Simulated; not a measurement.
# ZnCo3C: which magnetic order is lowest

A self-consistent run ends on one state, which hangs on the start. Several orders of ZnCo3C are therefore started and their energies compared.

Main program and level: unnamed code; PBEsol; plane-wave spin-polarised DFT, collinear, PAW, self-consistent single point; PAW set soft_1.

This is a report of a sequence of runs, with most program output left out.

### Step 1. The starting structure

The structure is cubic, space group Pm-3m (No. 221). Conventional cell: a = 3.727 Å, b = 3.727 Å, c = 3.727 Å, α = 90.00°, β = 90.00°, γ = 90.00°. Zn has 12 Co at 2.64 Å nearest. Nearest to Co lie 2 C at 1.86 Å and 4 Zn at 2.64 Å and 8 Co at 2.64 Å. Nearest to C lie 6 Co at 1.86 Å. Farther neighbours are not listed.

### Step 2. Start 1: ferro +++

The first start has every moment pointing the same way.

input.yaml

```yaml
crystal:
  lattice:
    - [3.72695436, 0.0, 0.0]
    - [0.0, 3.72695436, 0.0]
    - [0.0, 0.0, 3.72695436]
  atoms:
    - { symbol: Zn, position: [0.0, 0.0, 0.0] }
    - { symbol: Co, position: [0.0, 0.5, 0.5], spin: 2.0 }
    - { symbol: Co, position: [0.5, 0.5, 0.0], spin: 2.0 }
    - { symbol: Co, position: [0.5, 0.0, 0.5], spin: 2.0 }
    - { symbol: C, position: [0.5, 0.5, 0.5] }
magnetization:
  spin_polarized: true
kpoints:
  mp_grid: { grid: [10, 10, 10] }
hamiltonian:
  xc: pbesol
  pseudopotentials: { kind: paw, paw: { folder: soft_1 }, xc_functional: pbe }
scf:
  occupations: { method: fermi_dirac, width: 0.1 }
  lower_state_search: "off"
checkpoint:
  write: ground.run
  compress: false
  write_wavefunctions: false
  write_every: 100000
```

Started as:

```
$ dft run input.yaml --threads 4 --pin off --max-ram 8192MiB --backend cpu --events-out ev --progress --plain --runs-dir out
```

It took 9.1 s on 4 threads of Arm Neoverse V1, shared host; peak memory 0.46 GiB.

Site moment by atom:

| atom | site moment (μB) |
| --- | --- |
| Zn1 | -0.018 |
| Co2 | 0.312 |
| Co3 | 0.312 |
| Co4 | 0.312 |
| C5 | -0.029 |

The run ends ferromagnetic, with moments up to 0.312 μB.

### Step 3. Run 2 (ferri ++−)

Now an order with opposed moments, at the same cutoff and smearing.

Changes to input.yaml since step 2:

```diff
@@ -9,3 +9,3 @@
     - { symbol: Co, position: [0.5, 0.5, 0.0], spin: 2.0 }
-    - { symbol: Co, position: [0.5, 0.0, 0.5], spin: 2.0 }
+    - { symbol: Co, position: [0.5, 0.0, 0.5], spin: -2.0 }
     - { symbol: C, position: [0.5, 0.5, 0.5] }
```

Wall time 27 s (4 threads); peak memory 0.65 GiB; 1.8 min of CPU time.

Site moment by atom:

| atom | site moment (μB) |
| --- | --- |
| Zn1 | -0.018 |
| Co2 | 0.312 |
| Co3 | 0.312 |
| Co4 | 0.312 |
| C5 | -0.029 |

The run ends ferromagnetic, with moments up to 0.312 μB; some typed moments turned over.

### Step 4. Order 3, typed as antiferro q=(0,0,1/2) +−+−−+

Wavevectors q are in fractions of the reciprocal vectors of the first cell as typed.

This order needs a doubled cell of 10 atoms.

input.yaml, the sections that differ from step 3:

```yaml
crystal:
  lattice:
    - [3.72695436, 0.0, 0.0]
    - [0.0, 3.72695436, 0.0]
    - [0.0, 0.0, 7.45390872]
  atoms:
    - { symbol: Zn, position: [0.0, 0.0, 0.0] }
    - { symbol: Zn, position: [0.0, 0.0, 0.5] }
    - { symbol: Co, position: [0.0, 0.5, 0.25], spin: 2.0 }
    - { symbol: Co, position: [0.0, 0.5, 0.75], spin: -2.0 }
    - { symbol: Co, position: [0.5, 0.5, 0.0], spin: 2.0 }
    - { symbol: Co, position: [0.5, 0.5, 0.5], spin: -2.0 }
    - { symbol: Co, position: [0.5, 0.0, 0.25], spin: -2.0 }
    - { symbol: Co, position: [0.5, 0.0, 0.75], spin: 2.0 }
    - { symbol: C, position: [0.5, 0.5, 0.25] }
    - { symbol: C, position: [0.5, 0.5, 0.75] }
kpoints:
  mp_grid: { grid: [10, 10, 5] }
# magnetization, hamiltonian, scf, checkpoint: as in step 3
```

It took 55 s on 4 threads; peak memory 0.91 GiB; 3.6 min of CPU time.

The site moment vanishes on all atoms.

The run ends non-magnetic by the rule used here (no moment over 0.15 μB; the largest is 0.000), 1.42 meV an atom above the first run in free energy.

### Step 5. Order 4, typed as antiferro q=(1/2,1/2,1/2) +−+−+−

The density is converged from the given moments; the state reached depends on that start.

The cell is doubled to 10 atoms to hold this order.

This run holds the same structure in another cell (a 3.727 → 7.454 Å, b 3.727 → 5.271 Å, c 7.454 → 5.271 Å, α 90.0 → 60.0°, β 90.0 → 45.0°, γ 90.0 → 45.0°).

input.yaml, the sections that differ from step 4:

```yaml
crystal:
  lattice:
    - [7.45390872, 0.0, 0.0]
    - [3.72695436, 3.72695436, 0.0]
    - [3.72695436, 0.0, 3.72695436]
  atoms:
    - { symbol: Zn, position: [0.0, 0.0, 0.0] }
    - { symbol: Zn, position: [0.5, 0.0, 0.0] }
    - { symbol: Co, position: [0.5, 0.5, 0.5], spin: 2.0 }
    - { symbol: Co, position: [0.0, 0.5, 0.5], spin: -2.0 }
    - { symbol: Co, position: [0.0, 0.5, 0.0], spin: 2.0 }
    - { symbol: Co, position: [0.5, 0.5, 0.0], spin: -2.0 }
    - { symbol: Co, position: [0.0, 0.0, 0.5], spin: 2.0 }
    - { symbol: Co, position: [0.5, 0.0, 0.5], spin: -2.0 }
    - { symbol: C, position: [0.75, 0.5, 0.5] }
    - { symbol: C, position: [0.25, 0.5, 0.5] }
kpoints:
  mp_grid: { grid: [5, 10, 10] }
# magnetization, hamiltonian, scf, checkpoint: as in step 4
```

Run time: 24 s. Hardware: 4 threads; peak memory 0.96 GiB; 96 s of CPU time.

The run ends non-magnetic by the rule used here (no moment over 0.15 μB; the largest is 0.000), 1.42 meV an atom above the first run in free energy.

### Step 6. Start 5: antiferro q=(0,0,1/2) +−+−+−

A self-consistent run from these starting moments shows which magnetic state they lead to.

This order needs a doubled cell of 10 atoms.

input.yaml, the sections that differ from step 5:

```yaml
crystal:
  lattice:
    - [3.72695436, 0.0, 0.0]
    - [0.0, 3.72695436, 0.0]
    - [0.0, 0.0, 7.45390872]
  atoms:
    - { symbol: Zn, position: [0.0, 0.0, 0.0] }
    - { symbol: Zn, position: [0.0, 0.0, 0.5] }
    - { symbol: Co, position: [0.0, 0.5, 0.25], spin: 2.0 }
    - { symbol: Co, position: [0.0, 0.5, 0.75], spin: -2.0 }
    - { symbol: Co, position: [0.5, 0.5, 0.0], spin: 2.0 }
    - { symbol: Co, position: [0.5, 0.5, 0.5], spin: -2.0 }
    - { symbol: Co, position: [0.5, 0.0, 0.25], spin: 2.0 }
    - { symbol: Co, position: [0.5, 0.0, 0.75], spin: -2.0 }
    - { symbol: C, position: [0.5, 0.5, 0.25] }
    - { symbol: C, position: [0.5, 0.5, 0.75] }
kpoints:
  mp_grid: { grid: [10, 10, 5] }
# magnetization, hamiltonian, scf, checkpoint: as in step 5
```

Wall time 46 s (4 threads); peak memory 0.91 GiB; 3 min of CPU time.

The run ends antiferromagnetic, with moments up to 0.296 μB; some typed moments fell under 0.15 μB, 1.21 meV an atom above the first run in free energy.

### Step 7. Ranking

Lowest of the starts tried; no proof of the ground state; «order kept» is no where a typed moment turned over or fell under 0.15 μB. Ranking, by row:

| typed order | final state | order kept | energy over the lowest (meV an atom) | energy (meV a magnetic atom) | largest moment (μB) | net moment (μB a cell) | atoms |
| --- | --- | --- | --- | --- | --- | --- | --- |
| ferri ++- | ferromagnetic | no | 0 | 0 | 0.312 | 0.899 | 5 |
| ferro +++ | ferromagnetic | yes | 0 | 0 | 0.312 | 0.899 | 5 |
| antiferro q=(0,0,1/2) +-+-+- | antiferromagnetic | no | 1.211 | 2.018 | 0.296 | 0 | 10 |
| antiferro q=(0,0,1/2) +-+--+ | non-magnetic | no | 1.417 | 2.361 | 0 | 0 | 10 |
| antiferro q=(1/2,1/2,1/2) +-+-+- | non-magnetic | no | 1.419 | 2.365 | 0 | 0 | 10 |

### Step 8. Summary of results

```yaml
lowest_state_found: ferromagnetic (typed ferri ++−)
largest_site_moment_in_that_state: 0.312 μB
net_moment_a_cell_in_that_state: 0.9 μB
next_state: antiferromagnetic, 2.02 meV a magnetic atom higher
```

In words: Of the runs that finished, the ferromagnetic state from the start «ferri ++−» lies lowest, with moments up to 0.312 μB, 2.0 meV a magnetic atom below the next, an antiferromagnetic state. 4 of 5 starts lost or turned typed moments, so their energies belong to the state reached, not the one typed. These are free energies at a smearing of 0.1 eV; extrapolated to zero width the step to the next state is 5.13 meV a magnetic atom.

To bear in mind: Only free energies at a smearing of 0.1 eV are compared; with states at the Fermi level the differences shift at zero width. Only 3 distinct end states were reached, which is no proof of the ground state: further patterns and wavevectors are not in the ranking. The cell is a computed entry of a database, at its computed volume; whether it is the phase that this substance takes at low temperature was not checked, so the results belong to this structure alone. The program's own search for lower states was off in the run that this rests on.

[Logs and program files are shortened in this print: banners, set-up blocks, solver, clock and traceback lines can be left out without a mark of their own.]

[Logs are printed without paths, hosts, clocks, repeated set-up lines and the standing remarks that a program may print on its own settings, such as how far it seeks lower states.]

[Hosts, paths, dates, database ids (printed as entryN), source tags and the programs' standing remarks are cut or masked in the printed files.]

[Where a cell is said to come from a database of computed structures, the database is the Materials Project.]
